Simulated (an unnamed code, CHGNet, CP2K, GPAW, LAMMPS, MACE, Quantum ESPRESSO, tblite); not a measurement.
# Running liquid Na(Cl,I) at 1300 K (64 atoms) with Quantum ESPRESSO

How do the settings of Quantum ESPRESSO change the result for liquid Na(Cl,I) at 1300 K (64 atoms)? A plane-wave run serves as the yardstick.

Program: Quantum ESPRESSO 7.5. Level of theory: the method is named at each step. Results are calculated unless marked as measured.

## 1. Starting point

The cell holds 64 atoms: 32 Na, 17 Cl and 15 I. Cell: a = 13.814 Å, b = 13.814 Å, c = 13.814 Å, α = 90.0°, β = 90.0°, γ = 90.0°. 64 atoms (32 Na, 17 Cl, 15 I) placed at random at 2.04 g/cm³, melted at 1800 K for 10 ps at fixed volume with the Lennard-Jones and Coulomb ion parameters for SPC/E (Joung and Cheatham, J. Phys. Chem. B 112, 9020 (2008)), full charges. Snapshot at the end of a hold of 20 ps at 1300 K and fixed volume.

The yardstick, on the same geometry:

- method: Kohn-Sham DFT, PBE, PAW, plane waves (unnamed code); cutoff 420 eV, Γ point, fermi-dirac smearing of 0.05 eV; PAW set soft_2
- r.m.s. force component: 0.2445 eV/Å
- longest force: 0.7452 eV/Å
- pressure: -0.9232 GPa
- gap (highest filled to lowest empty level): 1.982 eV
- SCF cycles: 8
- time: 39 s on 4 threads of Arm Neoverse V1, shared host
- CPU time: 2.5 min

## 2. PBE, sssp-1.3.0-efficiency, 45/360 Ry

Method: Kohn-Sham DFT, PBE, SSSP efficiency 1.3.0 pseudopotentials, plane waves.

Input file pw.in:

```
&control
  calculation = 'scf'
  pseudo_dir = './pseudo'
  outdir = './tmp'
  disk_io = 'none'
  tprnfor = .true.
  tstress = .true.
/
&system
  ibrav = 0
  nat = 64
  ntyp = 3
  ecutwfc = 45
  ecutrho = 360
  nosym = .true.
  occupations = 'smearing'
  smearing = 'fd'
  degauss = 0.003675
/
&electrons
  conv_thr = 3.2e-07
  electron_maxstep = 100
  mixing_beta = 0.4
  mixing_mode = 'plain'
  diagonalization = 'david'
/
ATOMIC_SPECIES
Na 22.990 Na.upf
Cl 35.450 Cl.upf
I 126.904 I.upf
CELL_PARAMETERS angstrom
13.81440 0.00000 0.00000
0.00000 13.81440 0.00000
0.00000 0.00000 13.81440
ATOMIC_POSITIONS crystal
Na 0.29931 0.19981 0.65917
Na 0.51559 0.73994 0.52292
Na 0.29170 0.32124 0.37706
Na 0.93833 0.69220 0.99302
Na 0.38375 0.73981 0.79510
Na 0.86930 0.63890 0.25539
Na 0.61228 0.24694 0.81940
Na 0.47919 0.23542 0.03666
Na 0.95071 0.97895 0.79725
Na 0.91408 0.36777 0.46844
Na 0.98249 0.23145 0.81427
Na 0.22352 0.65274 0.46732
Na 0.89543 0.02151 0.36474
Na 0.31976 0.99631 0.37064
Na 0.18612 0.52400 0.82554
Na 0.37923 0.44867 0.60612
Na 0.65020 0.48765 0.54823
Na 0.64927 0.40833 0.18178
Na 0.54037 0.17082 0.31386
Na 0.65452 0.84152 0.25967
Na 0.52649 0.55690 0.93305
Na 0.82134 0.43470 0.89602
Na 0.68597 0.81125 0.70094
Na 0.05918 0.11636 0.12547
Na 0.57012 0.09511 0.57006
Na 0.51974 0.60060 0.27009
Na 0.37166 0.76183 0.10865
Na 0.21431 0.48676 0.11252
Na 0.09847 0.79789 0.33886
Na 0.88631 0.63586 0.64922
Na 0.77637 0.01009 0.95872
Na 0.19038 0.92382 0.64675
Cl 0.23770 0.85655 0.47277
Cl 0.08600 0.00106 0.28906
Cl 0.69996 0.57060 0.27566
Cl 0.82369 0.84396 0.85429
Cl 0.47273 0.54432 0.45901
Cl 0.47280 0.81820 0.29725
Cl 0.41000 0.15600 0.50225
Cl 0.63502 0.00935 0.39712
Cl 0.63605 0.39176 0.96220
Cl 0.99122 0.60819 0.81209
Cl 0.43517 0.33572 0.75289
Cl 0.29611 0.58317 0.97004
Cl 0.57336 0.65250 0.75686
Cl 0.71797 0.69426 0.54511
Cl 0.21283 0.60018 0.27462
Cl 0.28990 0.64108 0.65308
Cl 0.92397 0.13642 0.99765
I 0.16697 0.35515 0.55240
I 0.83653 0.87179 0.15811
I 0.70135 0.31447 0.38678
I 0.96767 0.49223 0.08491
I 0.82574 0.40802 0.68494
I 0.57459 0.73387 0.02657
I 0.97568 0.60684 0.42661
[... 4 atom lines left out ...]
I 0.63668 0.12338 0.10740
I 0.06678 0.09912 0.66415
I 0.45479 0.94272 0.71168
I 0.17803 0.28374 0.91879
K_POINTS gamma
```

Launch:

```
$ OMP_NUM_THREADS=1 mpirun -np 4 pw.x -in pw.in > output.txt
```

The log of the run:

```text
Program PWSCF
     gamma-point specific algorithms are used
     one sub-group per band group will be used
     scalapack distributed-memory algorithm (size of sub-group:  2*  2 procs)
     Parallelization info
     sticks:   dense  smooth     PW     G-vecs:    dense   smooth      PW
     Min        4880    2436    609               513153   181431   22670
     Max        4882    2440    612               513158   181436   22674
     Sum       19525    9753   2441              2052625   725735   90687
     bravais-lattice index     =            0
     lattice parameter (alat)  =      26.1054  a.u.
     unit-cell volume          =   17790.6855 (a.u.)^3
     number of atoms/cell      =           64
     number of atomic types    =            3
     number of electrons       =       512.00
     number of Kohn-Sham states=          307
     kinetic-energy cutoff     =      45.0000  Ry
     charge density cutoff     =     360.0000  Ry
     scf convergence threshold =      3.2E-07
     mixing beta               =       0.4000
     number of iterations used =            8  plain     mixing
     Exchange-correlation= SLA  PW   PBX  PBC
                           (   1   4   3   4   0   0   0)
     crystal axes: (cart. coord. in units of alat)
               a(1) = (   1.000000   0.000000   0.000000 )
               a(2) = (   0.000000   1.000000   0.000000 )
               a(3) = (   0.000000   0.000000   1.000000 )
     reciprocal axes: (cart. coord. in units 2 pi/alat)
               b(1) = (  1.000000  0.000000  0.000000 )
               b(2) = (  0.000000  1.000000  0.000000 )
               b(3) = (  0.000000  0.000000  1.000000 )
     PseudoPot. # 1 for Na:
     Pseudo is Ultrasoft, Zval =  9.0
     PseudoPot. # 2 for Cl:
     Pseudo is Ultrasoft + core correction, Zval =  7.0
     PseudoPot. # 3 for I :
     Pseudo is Projector augmented-wave + core cor, Zval =  7.0
     atomic species   valence    mass     pseudopotential
     Na                9.00    22.99000     Na( 1.00)
     Cl                7.00    35.45000     Cl( 1.00)
     I                 7.00   126.90400     I ( 1.00)
     No symmetry found
   Cartesian axes
     number of k points=     1  Fermi-Dirac smearing, width (Ry)=  0.0037
                       cart. coord. in units 2pi/alat
        k(    1) = (   0.0000000   0.0000000   0.0000000), wk =   2.0000000
     Dense  grid:  1026313 G-vectors     FFT dimensions: ( 160, 160, 160)
     Smooth grid:   362868 G-vectors     FFT dimensions: ( 120, 120, 120)
     Initial potential from superposition of free atoms
     starting charge     511.7974, renormalised to     512.0000
     negative rho (up, down):  2.561E-01 0.000E+00
     Starting wfcs are  288 randomized atomic wfcs +   19 random wfcs
     Self-consistent Calculation
     iteration #  1     ecut=    45.00 Ry     beta= 0.40
     Threshold (ethr) on eigenvalues was too large:
     Diagonalizing with lowered threshold
     negative rho (up, down):  2.610E-01 0.000E+00
     total energy              =   -9306.64588160 Ry
     estimated scf accuracy    <       2.60096614 Ry
     iteration #  2     ecut=    45.00 Ry     beta= 0.40
     negative rho (up, down):  2.555E-01 0.000E+00
     total energy              =   -9306.96558376 Ry
     estimated scf accuracy    <       0.24399110 Ry
     iteration #  3     ecut=    45.00 Ry     beta= 0.40
     negative rho (up, down):  2.480E-01 0.000E+00
     total energy              =   -9306.99573974 Ry
     estimated scf accuracy    <       0.05214478 Ry
     iteration #  4     ecut=    45.00 Ry     beta= 0.40
     negative rho (up, down):  2.470E-01 0.000E+00
     total energy              =   -9307.00155415 Ry
     estimated scf accuracy    <       0.00211157 Ry
     iteration #  5     ecut=    45.00 Ry     beta= 0.40
     negative rho (up, down):  2.472E-01 0.000E+00
     total energy              =   -9307.00255633 Ry
     estimated scf accuracy    <       0.00018149 Ry
     iteration #  6     ecut=    45.00 Ry     beta= 0.40
     negative rho (up, down):  2.470E-01 0.000E+00
     total energy              =   -9307.00287802 Ry
     estimated scf accuracy    <       0.00003035 Ry
     iteration #  7     ecut=    45.00 Ry     beta= 0.40
     negative rho (up, down):  2.470E-01 0.000E+00
     total energy              =   -9307.00298458 Ry
     estimated scf accuracy    <       0.00000446 Ry
     iteration #  8     ecut=    45.00 Ry     beta= 0.40
     negative rho (up, down):  2.469E-01 0.000E+00
     End of self-consistent calculation
          k = 0.0000 0.0000 0.0000 ( 45344 PWs)   bands (ev):
   -52.7262 -52.4414 -51.9557 -51.9281 -51.9098 -51.7652 -51.7399 -51.7031
   -51.6880 -51.5971 -51.5856 -51.3984 -51.3972 -51.3299 -51.3192 -51.2882
   -51.2717 -51.2540 -51.2024 -51.1713 -51.1625 -51.1193 -51.0882 -51.0855
   -51.0780 -51.0152 -50.9733 -50.8958 -50.8044 -50.7879 -50.7773 -50.6351
   -24.6692 -24.6335 -24.5840 -24.3684 -24.3506 -24.3261 -23.8898 -23.8788
   -23.8679 -23.8629 -23.8363 -23.8332 -23.8208 -23.8126 -23.7848 -23.7176
   -23.6691 -23.6536 -23.6532 -23.6511 -23.6484 -23.6349 -23.6223 -23.6210
   -23.5897 -23.5869 -23.5732 -23.5336 -23.5260 -23.4954 -23.4951 -23.4935
   -23.4818 -23.3343 -23.3339 -23.3197 -23.3025 -23.2956 -23.2892 -23.2670
   -23.2651 -23.2457 -23.2341 -23.2332 -23.2232 -23.2226 -23.2100 -23.2098
   -23.2056 -23.2015 -23.1802 -23.1598 -23.1538 -23.1413 -23.1277 -23.1043
   -23.0950 -23.0928 -23.0906 -23.0870 -23.0740 -23.0719 -23.0627 -23.0572
[...]
4.0627   4.1299   4.1769   4.2069   4.2436   4.3818   4.4075   4.5446
     4.5664   4.6334   4.6896   4.7439   4.7809   4.8407   4.8956   4.9321
     5.0146   5.0599   5.0679   5.1205   5.2017   5.2620   5.3065   5.3239
     5.3559   5.4371   5.4711   5.5136   5.5671   5.6018   5.6485   5.7113
     5.7776   5.8393   5.8925   5.9476   5.9699   6.0190   6.0428   6.0686
     6.1419   6.1881   6.2172
     the Fermi energy is     1.3417 ev
!    total energy              =   -9307.00304165 Ry
     estimated scf accuracy    <       0.00000030 Ry
     smearing contrib. (-TS)   =      -0.00000000 Ry
     internal energy E=F+TS    =   -9307.00304165 Ry
     The total energy is F=E-TS. E is the sum of the following terms:
     one-electron contribution =   -3573.11298748 Ry
     hartree contribution      =    1885.94423619 Ry
     xc contribution           =   -1246.98289451 Ry
     ewald contribution        =   -1564.95859523 Ry
     one-center paw contrib.   =   -4807.89280063 Ry
     convergence has been achieved in   8 iterations
     negative rho (up, down):  2.469E-01 0.000E+00
     Forces acting on atoms (cartesian axes, Ry/au):
     atom    1 type  1   force =    -0.00077121    0.00456929    0.01141035
     atom    2 type  1   force =    -0.00103891   -0.00715583   -0.00140156
     atom    3 type  1   force =     0.00729870   -0.00900735   -0.01168799
     atom    4 type  1   force =     0.00413069    0.01407073   -0.02021131
     atom    5 type  1   force =     0.00750943   -0.00333792    0.00221570
     atom    6 type  1   force =    -0.00427099    0.00213072   -0.02243978
     atom    7 type  1   force =    -0.00043464    0.01062419   -0.00216311
     atom    8 type  1   force =    -0.02147941    0.01017562    0.00453836
     atom    9 type  1   force =     0.00894108   -0.01424619    0.01991062
     atom   10 type  1   force =    -0.00001995    0.00947676    0.00532215
     atom   11 type  1   force =     0.00437010   -0.00105632    0.01575443
     atom   12 type  1   force =     0.00671267   -0.00999665    0.00190812
[...]
atom   60 type  3   force =    -0.01774280    0.01517771   -0.01326832
     atom   61 type  3   force =     0.00416262   -0.00007454    0.00001520
     atom   62 type  3   force =     0.00562069   -0.00280931   -0.01811464
     atom   63 type  3   force =     0.00096421   -0.00352955   -0.00886534
     atom   64 type  3   force =    -0.00164365    0.01101158   -0.00407600
     Total force =     0.132567     Total SCF correction =     0.001209
     Computing stress (Cartesian axis) and pressure
     negative rho (up, down):  2.469E-01 0.000E+00
          total   stress  (Ry/bohr**3)                   (kbar)     P=       -9.09
  -0.00005923   0.00000629  -0.00001061           -8.71        0.92       -1.56
   0.00000629  -0.00006171  -0.00000717            0.92       -9.08       -1.05
  -0.00001061  -0.00000717  -0.00006445           -1.56       -1.05       -9.48
     Message from routine punch:
     Nothing written, as per user request (disk_io='none')
```

Hardware: 4 MPI ranks of Arm Neoverse V1, shared host.

Banners, paths, timers and routine set-up lines are dropped from the logs unmarked, and long logs keep their key lines alone; longer cuts are marked.

Compared with the plane-wave run:

```yaml
r_m_s_force_component: 0.246 eV/Å
r_m_s_difference_of_force_components: 5.585 meV/Å
longest_difference_of_force_vectors: 21.01 meV/Å
force_difference_over_r_m_s_force: 2.284 %
slope_of_forces_against_the_reference_s: 1.006
correlation_of_force_components: 0.9998
spacing_of_highest_filled_and_lowest_empty_level: 1.978 eV
gap_difference: -0.0038 eV
pressure: -0.909 GPa
pressure_difference: 0.0142 GPa
```

Length of the force difference by element (eV/Å):

| element | atoms | mean | most |
| --- | --- | --- | --- |
| Cl | 17 | 0.0077 | 0.015 |
| I | 15 | 0.0068 | 0.013 |
| Na | 32 | 0.01 | 0.021 |

Levels nearest the highest filled one (eV from it): -1.00, -0.92, -0.90, -0.80, -0.68, -0.60, -0.59, -0.44, -0.34, -0.30, -0.19, 0.00, 1.98, 2.77, 3.06, 3.15, 3.31, 3.36, 3.54, 3.59, 3.71, 3.78, 3.83, 3.85.

A closer look about I56, which bears the longest force: 9 atoms, nearest first, numbered in the order of the input, with positions taken from that point.

| atom | x | y | z | distance (Å) | Fx | Fy | Fz (eV/Å) |
| --- | --- | --- | --- | --- | --- | --- | --- |
| I56 | 0.00 | 0.00 | 0.00 | 0.00 | 0.39 | 0.08 | 0.64 |
| Na6 | -1.47 | 0.44 | -2.37 | 2.82 | -0.11 | 0.05 | -0.58 |
| Na30 | -1.23 | 0.40 | 3.08 | 3.34 | 0.01 | -0.11 | 0.03 |
| Na29 | 1.70 | 2.64 | -1.21 | 3.36 | 0.08 | 0.17 | -0.26 |
| Na10 | -0.85 | -3.30 | 0.58 | 3.46 | 0.00 | 0.24 | 0.14 |
| Na12 | 3.42 | 0.63 | 0.56 | 3.53 | 0.17 | -0.26 | 0.05 |
| Cl47 | 3.28 | -0.09 | -2.10 | 3.89 | 0.08 | 0.43 | 0.12 |
| Cl46 | -3.56 | 1.21 | 1.64 | 4.10 | -0.02 | 0.13 | 0.08 |
| Cl35 | -3.81 | -0.50 | -2.09 | 4.37 | -0.03 | 0.00 | -0.11 |

Forces lie 2.3 % from the reference's.

## 3. PBE, sssp-1.3.0-efficiency, 45/360 Ry, paro

Method: Kohn-Sham DFT, PBE, SSSP efficiency 1.3.0 pseudopotentials, plane waves.

Changes to pw.in since step 2:

```diff
@@ -24,3 +24,3 @@
   mixing_mode = 'plain'
-  diagonalization = 'david'
+  diagonalization = 'paro'
 /
```

The log of the run:

```text
[banner, memory and clock lines left out]
Program PWSCF
     gamma-point specific algorithms are used
     one sub-group per band group will be used
     bravais-lattice index     =            0
     lattice parameter (alat)  =      26.1054  a.u.
     unit-cell volume          =   17790.6855 (a.u.)^3
     number of atoms/cell      =           64
     number of atomic types    =            3
[... lines left out ...]
     number of k points=     1  Fermi-Dirac smearing, width (Ry)=  0.0037
[... lines left out ...]
     total energy              =   -9306.66736292 Ry
[... lines left out ...]
     total energy              =   -9306.97146996 Ry
[... lines left out ...]
     total energy              =   -9306.99573733 Ry
[... lines left out ...]
     total energy              =   -9307.00151564 Ry
[... lines left out ...]
     total energy              =   -9307.00257770 Ry
[... lines left out ...]
     total energy              =   -9307.00288192 Ry
[... lines left out ...]
     total energy              =   -9307.00298512 Ry
[... lines left out ...]
   -51.2718 -51.2541 -51.2024 -51.1715 -51.1625 -51.1193 -51.0882 -51.0856
[...]
5.3560   5.4370   5.4710   5.5135   5.5670   5.6018   5.6484   5.7113
     5.7775   5.8392   5.8924   5.9475   5.9698   6.0189   6.0428   6.0685
     6.1418   6.1880   6.2169
     the Fermi energy is     1.3415 ev
!    total energy              =   -9307.00304172 Ry
     estimated scf accuracy    <       0.00000026 Ry
     smearing contrib. (-TS)   =      -0.00000000 Ry
     internal energy E=F+TS    =   -9307.00304171 Ry
     The total energy is F=E-TS. E is the sum of the following terms:
     one-electron contribution =   -3573.11280830 Ry
     hartree contribution      =    1885.94383006 Ry
     xc contribution           =   -1246.98260507 Ry
     ewald contribution        =   -1564.95859523 Ry
     one-center paw contrib.   =   -4807.89286317 Ry
     convergence has been achieved in   8 iterations
     negative rho (up, down):  2.469E-01 0.000E+00
     Forces acting on atoms (cartesian axes, Ry/au):
     atom    1 type  1   force =    -0.00078184    0.00455660    0.01143157
     atom    2 type  1   force =    -0.00105121   -0.00714593   -0.00138404
     atom    3 type  1   force =     0.00726036   -0.00900544   -0.01170491
[...]
atom   63 type  3   force =     0.00096741   -0.00351977   -0.00886080
     atom   64 type  3   force =    -0.00163069    0.01100568   -0.00407221
     Total force =     0.132619     Total SCF correction =     0.001269
     Computing stress (Cartesian axis) and pressure
     negative rho (up, down):  2.469E-01 0.000E+00
          total   stress  (Ry/bohr**3)                   (kbar)     P=       -9.11
  -0.00005937   0.00000629  -0.00001061           -8.73        0.92       -1.56
   0.00000629  -0.00006184  -0.00000717            0.92       -9.10       -1.05
  -0.00001061  -0.00000717  -0.00006460           -1.56       -1.05       -9.50
     Message from routine punch:
     Nothing written, as per user request (disk_io='none')
```

Numbers from this run, and their distance from the reference:

```yaml
r_m_s_force_component: 0.2461 eV/Å
r_m_s_difference_of_force_components: 5.623 meV/Å
longest_difference_of_force_vectors: 20.96 meV/Å
force_difference_over_r_m_s_force: 2.3 %
slope_of_forces_against_the_reference_s: 1.006
correlation_of_force_components: 0.9998
spacing_of_highest_filled_and_lowest_empty_level: 1.979 eV
gap_difference: -0.0035 eV
pressure: -0.911 GPa
pressure_difference: 0.0122 GPa
energy_less_the_same_level_run_s: 0 meV/atom
r_m_s_force_difference_from_the_same_level_run: 0.465 meV/Å
```

Against the first run (2.3 %), the force difference from the reference is 2.3 %: another solver or mixer reaches the same state.

[end of part 1 of 2]

[Also dropped from logs without a mark: logging warnings of Python, and SIESTA's first energy breakdown and zero terms.]

[Logs are printed without paths, hosts, clocks, repeated set-up lines and the standing remarks that a program may print on its own settings, such as how far it seeks lower states.]

[Hosts, paths, dates, database ids (printed as entryN), source tags and the programs' standing remarks are cut or masked in the printed files.]
